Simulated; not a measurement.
**CuRh2O4: parallel and opposed starts**

Does CuRh2O4 prefer parallel or opposed moments?

Program: an electronic-structure code. Level of theory: PBE with U = 6 eV on Cu d and U = 2 eV on Rh d; plane-wave spin-polarised DFT, collinear, default PAW files, self-consistent single point. Results are calculated unless marked as measured.

Experimental background.

“Spin order and dynamics in the diamond-lattice Heisenberg antiferromagnets CuRh2O4 and CoRh2O4” (2017, arxiv:1706.05881) reports for CuRh2O4, tetragonally distorted spinel, by neutron scattering, magnetic Rietveld (loose polycrystalline powder, 4 K): moment (ordered moment per Cu in the helix) 0.56 ± 0.06 μB [moment strongly reduced by quantum fluctuations from the expected 1.05 muB; weak magnetic …].

Most raw output is cut from this account.

## Step 1: Set-up

Symmetry: I4_1/amd, No. 141, tetragonal system. Conventional cell: a = 6.176 Å, b = 6.176 Å, c = 7.901 Å, α = 90.00°, β = 90.00°, γ = 90.00°. Nearest to Cu lie 4 O at 1.96 Å. Nearest to Rh lie 6 O at 2.05 Å. Nearest to O lie 1 Cu at 1.96 Å and 3 Rh at 2.05 Å. Farther neighbours and most contacts between anions are not listed.

Structure file:

```cif
data_structure
_symmetry_space_group_name_H-M 'I4_1/amd:1'
_symmetry_Int_Tables_number 141
_cell_length_a 6.1756
_cell_length_b 6.1756
_cell_length_c 7.9006
_cell_angle_alpha 90.000
_cell_angle_beta 90.000
_cell_angle_gamma 90.000
_cell_volume 301.31
loop_
_atom_site_label
_atom_site_type_symbol
_atom_site_symmetry_multiplicity
_atom_site_Wyckoff_symbol
_atom_site_fract_x
_atom_site_fract_y
_atom_site_fract_z
_atom_site_occupancy
Cu1 Cu 4 a 0.00000 0.00000 0.00000 1
Rh1 Rh 8 d 0.00000 0.25000 0.62500 1
O1 O 16 h 0.00000 0.21930 0.36630 1
```

## Step 2: Start 1: ferro ++++++

The density is converged from the given moments; the state reached depends on that start.

All moments start parallel, the simplest order.

input.yaml

```yaml
crystal:
  lattice:
    - [-3.0878, 3.0878, 3.9503]
    - [3.0878, -3.0878, 3.9503]
    - [3.0878, 3.0878, -3.9503]
  atoms:
    - { symbol: Cu, position: [0.0, 0.0, 0.0], spin: 1.0 }
    - { symbol: Cu, position: [0.75, 0.25, 0.5], spin: 1.0 }
    - { symbol: Rh, position: [0.875, 0.625, 0.25], spin: 1.0 }
    - { symbol: Rh, position: [0.375, 0.625, 0.25], spin: 1.0 }
    - { symbol: Rh, position: [0.375, 0.625, 0.75], spin: 1.0 }
    - { symbol: Rh, position: [0.375, 0.125, 0.75], spin: 1.0 }
    - { symbol: O, position: [0.5856, 0.3663, 0.2193] }
    - { symbol: O, position: [0.1163, 0.397, 0.2807] }
    - { symbol: O, position: [0.147, 0.3663, 0.7807] }
    - { symbol: O, position: [0.1163, 0.8356, 0.7193] }
    - { symbol: O, position: [0.1644, 0.8837, 0.2807] }
    - { symbol: O, position: [0.6337, 0.4144, 0.7807] }
    - { symbol: O, position: [0.603, 0.8837, 0.7193] }
    - { symbol: O, position: [0.6337, 0.853, 0.2193] }
magnetization:
  spin_polarized: true
kpoints:
  mp_grid: { grid: [6, 6, 6] }
hamiltonian:
  xc: pbe
  hubbard:
    sites:
      - { species: Cu, l: d, u_eff: 6.0 }
      - { species: Rh, l: d, u_eff: 2.0 }
scf:
  occupations: { method: fermi_dirac, width: 0.1 }
checkpoint:
  write: ground.run
  compress: false
  write_wavefunctions: false
  write_every: 100000
```

On the command line:

```sh
$ dft run input.yaml --threads 4 --pin off --max-ram 15360MiB --backend cpu --events-out ev --progress --plain --runs-dir out
```

Elapsed: 2.5 min, on 4 threads of Arm Neoverse V1, shared host; peak memory 2.9 GiB.

Site moment by atom:

```
atom  site moment (μB)
 Cu1             0.436
 Cu2             0.436
 Rh3             0.078
 Rh4             0.078
 Rh5             0.078
 Rh6             0.078
  O7             0.063
  O8             0.063
  O9             0.063
 O10             0.063
 O11             0.063
 O12             0.063
 O13             0.063
 O14             0.063
```

The run ends ferromagnetic, with moments up to 0.436 μB; some typed moments fell under 0.15 μB.

## Step 3: Order 2, typed as antiferro +−++−−

Now an order with opposed moments, at the same cutoff and smearing.

To compare like with like, the orbital state of the lowest run so far is carried over.

input.yaml

```yaml
crystal:
  lattice:
    - [-3.0878, 3.0878, 3.9503]
    - [3.0878, -3.0878, 3.9503]
    - [3.0878, 3.0878, -3.9503]
  atoms:
    - { symbol: Cu, position: [0.0, 0.0, 0.0], spin: 1.0 }
    - { symbol: Cu, position: [0.75, 0.25, 0.5], spin: -1.0 }
    - { symbol: Rh, position: [0.875, 0.625, 0.25], spin: 1.0 }
    - { symbol: Rh, position: [0.375, 0.625, 0.25], spin: 1.0 }
    - { symbol: Rh, position: [0.375, 0.625, 0.75], spin: -1.0 }
    - { symbol: Rh, position: [0.375, 0.125, 0.75], spin: -1.0 }
    - { symbol: O, position: [0.5856, 0.3663, 0.2193] }
    - { symbol: O, position: [0.1163, 0.397, 0.2807] }
    - { symbol: O, position: [0.147, 0.3663, 0.7807] }
    - { symbol: O, position: [0.1163, 0.8356, 0.7193] }
    - { symbol: O, position: [0.1644, 0.8837, 0.2807] }
    - { symbol: O, position: [0.6337, 0.4144, 0.7807] }
    - { symbol: O, position: [0.603, 0.8837, 0.7193] }
    - { symbol: O, position: [0.6337, 0.853, 0.2193] }
magnetization:
  spin_polarized: true
kpoints:
  mp_grid: { grid: [6, 6, 6] }
hamiltonian:
  xc: pbe
  hubbard:
    occupation_matrices:
      a0_more:
        matrix:
          - [0.9946, 0.0, 0.0, 0.0, 0.0]
          - [0.0, 0.9904, 0.0, 0.0, 0.0]
          - [0.0, 0.0, 0.9904, 0.0, 0.0]
          - [0.0, 0.0, 0.0, 0.9898, 0.0]
          - [0.0, 0.0, 0.0, 0.0, 0.9943]
      a0_less:
        matrix:
          - [0.9938, 0.0, 0.0, 0.0, 0.0]
          - [0.0, 0.9884, 0.0, 0.0, 0.0]
          - [0.0, 0.0, 0.9884, 0.0, 0.0]
          - [0.0, 0.0, 0.0, 0.5719, 0.0]
          - [0.0, 0.0, 0.0, 0.0, 0.994]
      a1_more:
        matrix:
          - [0.9946, 0.0, 0.0, 0.0, 0.0]
          - [0.0, 0.9904, 0.0, 0.0, 0.0]
          - [0.0, 0.0, 0.9904, 0.0, 0.0]
          - [0.0, 0.0, 0.0, 0.9898, 0.0]
          - [0.0, 0.0, 0.0, 0.0, 0.9943]
      a1_less:
        matrix:
          - [0.9938, 0.0, 0.0, 0.0, 0.0]
          - [0.0, 0.9884, 0.0, 0.0, 0.0]
          - [0.0, 0.0, 0.9884, 0.0, 0.0]
          - [0.0, 0.0, 0.0, 0.5719, 0.0]
          - [0.0, 0.0, 0.0, 0.0, 0.994]
      a2_more:
        matrix:
          - [0.4361, 0.0, 0.0674, -0.0185, 0.0]
          - [0.0, 0.9875, 0.0, 0.0, -0.0472]
          - [0.0674, 0.0, 0.9776, 0.0065, 0.0]
          - [-0.0185, 0.0, 0.0065, 0.9869, 0.0]
          - [0.0, -0.0472, 0.0, 0.0, 0.4238]
      a2_less:
        matrix:
          - [0.4345, 0.0, 0.046, -0.0167, 0.0]
          - [0.0, 0.9556, 0.0, 0.0, -0.0598]
          - [0.046, 0.0, 0.9403, 0.0048, 0.0]
          - [-0.0167, 0.0, 0.0048, 0.9734, 0.0]
          - [0.0, -0.0598, 0.0, 0.0, 0.4269]
      a3_more:
        matrix:
          - [0.4361, -0.0674, 0.0, 0.0185, 0.0]
          - [-0.0674, 0.9776, 0.0, 0.0065, 0.0]
          - [0.0, 0.0, 0.9875, 0.0, 0.0472]
          - [0.0185, 0.0065, 0.0, 0.9869, 0.0]
          - [0.0, 0.0, 0.0472, 0.0, 0.4238]
      a3_less:
        matrix:
          - [0.4345, -0.046, 0.0, 0.0167, 0.0]
          - [-0.046, 0.9403, 0.0, 0.0048, 0.0]
          - [0.0, 0.0, 0.9556, 0.0, 0.0598]
          - [0.0167, 0.0048, 0.0, 0.9734, 0.0]
          - [0.0, 0.0, 0.0598, 0.0, 0.4269]
      a4_more:
        matrix:
          - [0.4361, 0.0, -0.0674, -0.0185, 0.0]
          - [0.0, 0.9875, 0.0, 0.0, 0.0472]
          - [-0.0674, 0.0, 0.9776, -0.0065, 0.0]
          - [-0.0185, 0.0, -0.0065, 0.9869, 0.0]
          - [0.0, 0.0472, 0.0, 0.0, 0.4238]
      a4_less:
        matrix:
          - [0.4345, 0.0, -0.046, -0.0167, 0.0]
          - [0.0, 0.9556, 0.0, 0.0, 0.0598]
          - [-0.046, 0.0, 0.9403, -0.0048, 0.0]
          - [-0.0167, 0.0, -0.0048, 0.9734, 0.0]
          - [0.0, 0.0598, 0.0, 0.0, 0.4269]
      a5_more:
        matrix:
          - [0.4361, 0.0674, 0.0, 0.0185, 0.0]
          - [0.0674, 0.9776, 0.0, -0.0065, 0.0]
          - [0.0, 0.0, 0.9875, 0.0, -0.0472]
          - [0.0185, -0.0065, 0.0, 0.9869, 0.0]
          - [0.0, 0.0, -0.0472, 0.0, 0.4238]
      a5_less:
        matrix:
          - [0.4345, 0.046, 0.0, 0.0167, 0.0]
          - [0.046, 0.9403, 0.0, -0.0048, 0.0]
          - [0.0, 0.0, 0.9556, 0.0, -0.0598]
          - [0.0167, -0.0048, 0.0, 0.9734, 0.0]
          - [0.0, 0.0, -0.0598, 0.0, 0.4269]
    sites:
      - { site: 0, l: d, u_eff: 6.0, starting_ns: [{ spin: up, occupation_matrix: a0_more }, { spin: down, occupation_matrix: a0_less }] }
      - { site: 1, l: d, u_eff: 6.0, starting_ns: [{ spin: up, occupation_matrix: a1_less }, { spin: down, occupation_matrix: a1_more }] }
      - { site: 2, l: d, u_eff: 2.0, starting_ns: [{ spin: up, occupation_matrix: a2_more }, { spin: down, occupation_matrix: a2_less }] }
      - { site: 3, l: d, u_eff: 2.0, starting_ns: [{ spin: up, occupation_matrix: a3_more }, { spin: down, occupation_matrix: a3_less }] }
      - { site: 4, l: d, u_eff: 2.0, starting_ns: [{ spin: up, occupation_matrix: a4_less }, { spin: down, occupation_matrix: a4_more }] }
      - { site: 5, l: d, u_eff: 2.0, starting_ns: [{ spin: up, occupation_matrix: a5_less }, { spin: down, occupation_matrix: a5_more }] }
scf:
  occupations: { method: fermi_dirac, width: 0.1 }
  lower_state_search: "off"
checkpoint:
  write: ground.run
  compress: false
  write_wavefunctions: false
  write_every: 100000
```

It took 2 min on 4 threads; peak memory 1.8 GiB.

Site moment by atom:

```
atom  site moment (μB)
 Cu1             0.453
 Cu2            -0.453
 Rh3             0.000
 Rh4             0.000
 Rh5             0.000
 Rh6             0.000
  O7            -0.043
  O8             0.043
  O9            -0.043
 O10             0.043
 O11             0.043
 O12            -0.043
 O13             0.043
 O14            -0.043
```

The run ends antiferromagnetic, with moments up to 0.453 μB; some typed moments fell under 0.15 μB, 2.08 meV an atom above the first run in free energy.

## Step 4: Start 3: antiferro +−+−+−

To compare like with like, the orbital state of the lowest run so far is carried over.

input.yaml: that of step 3 with these lines changed.

```diff
@@ -9,4 +9,4 @@
     - { symbol: Rh, position: [0.875, 0.625, 0.25], spin: 1.0 }
-    - { symbol: Rh, position: [0.375, 0.625, 0.25], spin: 1.0 }
-    - { symbol: Rh, position: [0.375, 0.625, 0.75], spin: -1.0 }
+    - { symbol: Rh, position: [0.375, 0.625, 0.25], spin: -1.0 }
+    - { symbol: Rh, position: [0.375, 0.625, 0.75], spin: 1.0 }
     - { symbol: Rh, position: [0.375, 0.125, 0.75], spin: -1.0 }
@@ -116,4 +116,4 @@
       - { site: 2, l: d, u_eff: 2.0, starting_ns: [{ spin: up, occupation_matrix: a2_more }, { spin: down, occupation_matrix: a2_less }] }
-      - { site: 3, l: d, u_eff: 2.0, starting_ns: [{ spin: up, occupation_matrix: a3_more }, { spin: down, occupation_matrix: a3_less }] }
-      - { site: 4, l: d, u_eff: 2.0, starting_ns: [{ spin: up, occupation_matrix: a4_less }, { spin: down, occupation_matrix: a4_more }] }
+      - { site: 3, l: d, u_eff: 2.0, starting_ns: [{ spin: up, occupation_matrix: a3_less }, { spin: down, occupation_matrix: a3_more }] }
+      - { site: 4, l: d, u_eff: 2.0, starting_ns: [{ spin: up, occupation_matrix: a4_more }, { spin: down, occupation_matrix: a4_less }] }
       - { site: 5, l: d, u_eff: 2.0, starting_ns: [{ spin: up, occupation_matrix: a5_less }, { spin: down, occupation_matrix: a5_more }] }
```

Elapsed: 98 s, on 4 threads; peak memory 1.4 GiB.

Site moment by atom:

(Unchanged from step 3.)

The run ends antiferromagnetic, with moments up to 0.453 μB; some typed moments fell under 0.15 μB, 2.08 meV an atom above the first run in free energy.

## Step 5: Start 4: ferri +++−−−

To compare like with like, the orbital state of the lowest run so far is carried over.

input.yaml: that of step 4 with these lines changed.

```diff
@@ -7,6 +7,6 @@
     - { symbol: Cu, position: [0.0, 0.0, 0.0], spin: 1.0 }
-    - { symbol: Cu, position: [0.75, 0.25, 0.5], spin: -1.0 }
+    - { symbol: Cu, position: [0.75, 0.25, 0.5], spin: 1.0 }
     - { symbol: Rh, position: [0.875, 0.625, 0.25], spin: 1.0 }
     - { symbol: Rh, position: [0.375, 0.625, 0.25], spin: -1.0 }
-    - { symbol: Rh, position: [0.375, 0.625, 0.75], spin: 1.0 }
+    - { symbol: Rh, position: [0.375, 0.625, 0.75], spin: -1.0 }
     - { symbol: Rh, position: [0.375, 0.125, 0.75], spin: -1.0 }
@@ -114,6 +114,6 @@
       - { site: 0, l: d, u_eff: 6.0, starting_ns: [{ spin: up, occupation_matrix: a0_more }, { spin: down, occupation_matrix: a0_less }] }
-      - { site: 1, l: d, u_eff: 6.0, starting_ns: [{ spin: up, occupation_matrix: a1_less }, { spin: down, occupation_matrix: a1_more }] }
+      - { site: 1, l: d, u_eff: 6.0, starting_ns: [{ spin: up, occupation_matrix: a1_more }, { spin: down, occupation_matrix: a1_less }] }
       - { site: 2, l: d, u_eff: 2.0, starting_ns: [{ spin: up, occupation_matrix: a2_more }, { spin: down, occupation_matrix: a2_less }] }
       - { site: 3, l: d, u_eff: 2.0, starting_ns: [{ spin: up, occupation_matrix: a3_less }, { spin: down, occupation_matrix: a3_more }] }
-      - { site: 4, l: d, u_eff: 2.0, starting_ns: [{ spin: up, occupation_matrix: a4_more }, { spin: down, occupation_matrix: a4_less }] }
+      - { site: 4, l: d, u_eff: 2.0, starting_ns: [{ spin: up, occupation_matrix: a4_less }, { spin: down, occupation_matrix: a4_more }] }
       - { site: 5, l: d, u_eff: 2.0, starting_ns: [{ spin: up, occupation_matrix: a5_less }, { spin: down, occupation_matrix: a5_more }] }
```

Elapsed: 72 s, on 4 threads; peak memory 1.8 GiB; 4.7 min of CPU time.

The run ends ferromagnetic, with moments up to 0.436 μB; some typed moments fell under 0.15 μB.

## Step 6: Order 5, typed as ferri +++−+−

The shells start from the occupation matrices of the lowest run so far, in the hope that the orders share one orbital state.

input.yaml: that of step 5 with these lines changed.

```diff
@@ -10,3 +10,3 @@
     - { symbol: Rh, position: [0.375, 0.625, 0.25], spin: -1.0 }
-    - { symbol: Rh, position: [0.375, 0.625, 0.75], spin: -1.0 }
+    - { symbol: Rh, position: [0.375, 0.625, 0.75], spin: 1.0 }
     - { symbol: Rh, position: [0.375, 0.125, 0.75], spin: -1.0 }
@@ -69,3 +69,3 @@
           - [-0.0167, 0.0, 0.0048, 0.9734, 0.0]
-          - [0.0, -0.0598, 0.0, 0.0, 0.4269]
+          - [0.0, -0.0598, 0.0, 0.0, 0.4268]
       a3_more:
@@ -83,3 +83,3 @@
           - [0.0167, 0.0048, 0.0, 0.9734, 0.0]
-          - [0.0, 0.0, 0.0598, 0.0, 0.4269]
+          - [0.0, 0.0, 0.0598, 0.0, 0.4268]
       a4_more:
@@ -97,3 +97,3 @@
           - [-0.0167, 0.0, -0.0048, 0.9734, 0.0]
-          - [0.0, 0.0598, 0.0, 0.0, 0.4269]
+          - [0.0, 0.0598, 0.0, 0.0, 0.4268]
       a5_more:
@@ -111,3 +111,3 @@
           - [0.0167, -0.0048, 0.0, 0.9734, 0.0]
-          - [0.0, 0.0, -0.0598, 0.0, 0.4269]
+          - [0.0, 0.0, -0.0598, 0.0, 0.4268]
     sites:
@@ -117,3 +117,3 @@
       - { site: 3, l: d, u_eff: 2.0, starting_ns: [{ spin: up, occupation_matrix: a3_less }, { spin: down, occupation_matrix: a3_more }] }
-      - { site: 4, l: d, u_eff: 2.0, starting_ns: [{ spin: up, occupation_matrix: a4_less }, { spin: down, occupation_matrix: a4_more }] }
+      - { site: 4, l: d, u_eff: 2.0, starting_ns: [{ spin: up, occupation_matrix: a4_more }, { spin: down, occupation_matrix: a4_less }] }
       - { site: 5, l: d, u_eff: 2.0, starting_ns: [{ spin: up, occupation_matrix: a5_less }, { spin: down, occupation_matrix: a5_more }] }
```

The job ended after 46 s (4 threads; peak memory 1.4 GiB; 3 min of CPU time).

The run ends ferromagnetic, with moments up to 0.436 μB; some typed moments fell under 0.15 μB.

## Step 7: Order 6, typed as ferri +++−−−

An open shell under U can end in several orbital states, so this order is run again from the occupation matrices of the lowest run so far.

input.yaml: that of step 6 with these lines changed.

```diff
@@ -10,3 +10,3 @@
     - { symbol: Rh, position: [0.375, 0.625, 0.25], spin: -1.0 }
-    - { symbol: Rh, position: [0.375, 0.625, 0.75], spin: 1.0 }
+    - { symbol: Rh, position: [0.375, 0.625, 0.75], spin: -1.0 }
     - { symbol: Rh, position: [0.375, 0.125, 0.75], spin: -1.0 }
@@ -117,3 +117,3 @@
       - { site: 3, l: d, u_eff: 2.0, starting_ns: [{ spin: up, occupation_matrix: a3_less }, { spin: down, occupation_matrix: a3_more }] }
-      - { site: 4, l: d, u_eff: 2.0, starting_ns: [{ spin: up, occupation_matrix: a4_more }, { spin: down, occupation_matrix: a4_less }] }
+      - { site: 4, l: d, u_eff: 2.0, starting_ns: [{ spin: up, occupation_matrix: a4_less }, { spin: down, occupation_matrix: a4_more }] }
       - { site: 5, l: d, u_eff: 2.0, starting_ns: [{ spin: up, occupation_matrix: a5_less }, { spin: down, occupation_matrix: a5_more }] }
```

It took 72 s on 4 threads; peak memory 1.8 GiB.

The run ends ferromagnetic, with moments up to 0.436 μB; some typed moments fell under 0.15 μB.

It ends on the same state as the earlier run of this order.

## Step 8: Run 7 (ferro ++++++)

An open shell under U can end in several orbital states, so this order is run again from the occupation matrices of the lowest run so far.

input.yaml: that of step 7 with these lines changed.

```diff
@@ -9,5 +9,5 @@
     - { symbol: Rh, position: [0.875, 0.625, 0.25], spin: 1.0 }
-    - { symbol: Rh, position: [0.375, 0.625, 0.25], spin: -1.0 }
-    - { symbol: Rh, position: [0.375, 0.625, 0.75], spin: -1.0 }
-    - { symbol: Rh, position: [0.375, 0.125, 0.75], spin: -1.0 }
+    - { symbol: Rh, position: [0.375, 0.625, 0.25], spin: 1.0 }
+    - { symbol: Rh, position: [0.375, 0.625, 0.75], spin: 1.0 }
+    - { symbol: Rh, position: [0.375, 0.125, 0.75], spin: 1.0 }
     - { symbol: O, position: [0.5856, 0.3663, 0.2193] }
@@ -116,5 +116,5 @@
       - { site: 2, l: d, u_eff: 2.0, starting_ns: [{ spin: up, occupation_matrix: a2_more }, { spin: down, occupation_matrix: a2_less }] }
-      - { site: 3, l: d, u_eff: 2.0, starting_ns: [{ spin: up, occupation_matrix: a3_less }, { spin: down, occupation_matrix: a3_more }] }
-      - { site: 4, l: d, u_eff: 2.0, starting_ns: [{ spin: up, occupation_matrix: a4_less }, { spin: down, occupation_matrix: a4_more }] }
-      - { site: 5, l: d, u_eff: 2.0, starting_ns: [{ spin: up, occupation_matrix: a5_less }, { spin: down, occupation_matrix: a5_more }] }
+      - { site: 3, l: d, u_eff: 2.0, starting_ns: [{ spin: up, occupation_matrix: a3_more }, { spin: down, occupation_matrix: a3_less }] }
+      - { site: 4, l: d, u_eff: 2.0, starting_ns: [{ spin: up, occupation_matrix: a4_more }, { spin: down, occupation_matrix: a4_less }] }
+      - { site: 5, l: d, u_eff: 2.0, starting_ns: [{ spin: up, occupation_matrix: a5_more }, { spin: down, occupation_matrix: a5_less }] }
 scf:
```

It took 32 s on 4 threads; peak memory 1.2 GiB.

The run ends ferromagnetic, with moments up to 0.436 μB; some typed moments fell under 0.15 μB.

It ends on the same state as the earlier run of this order.

(Part 1 of 2 ends here.)

[Logs and program files are shortened in this print: banners, set-up blocks, solver, clock and traceback lines can be left out without a mark of their own.]

[Logs are printed without paths, hosts, clocks, repeated set-up lines and the standing remarks that a program may print on its own settings, such as how far it seeks lower states.]

[Hosts, paths, dates, database ids (printed as entryN), source tags and the programs' standing remarks are cut or masked in the printed files.]

[Where a cell is said to come from a database of computed structures, the database is the Materials Project.]
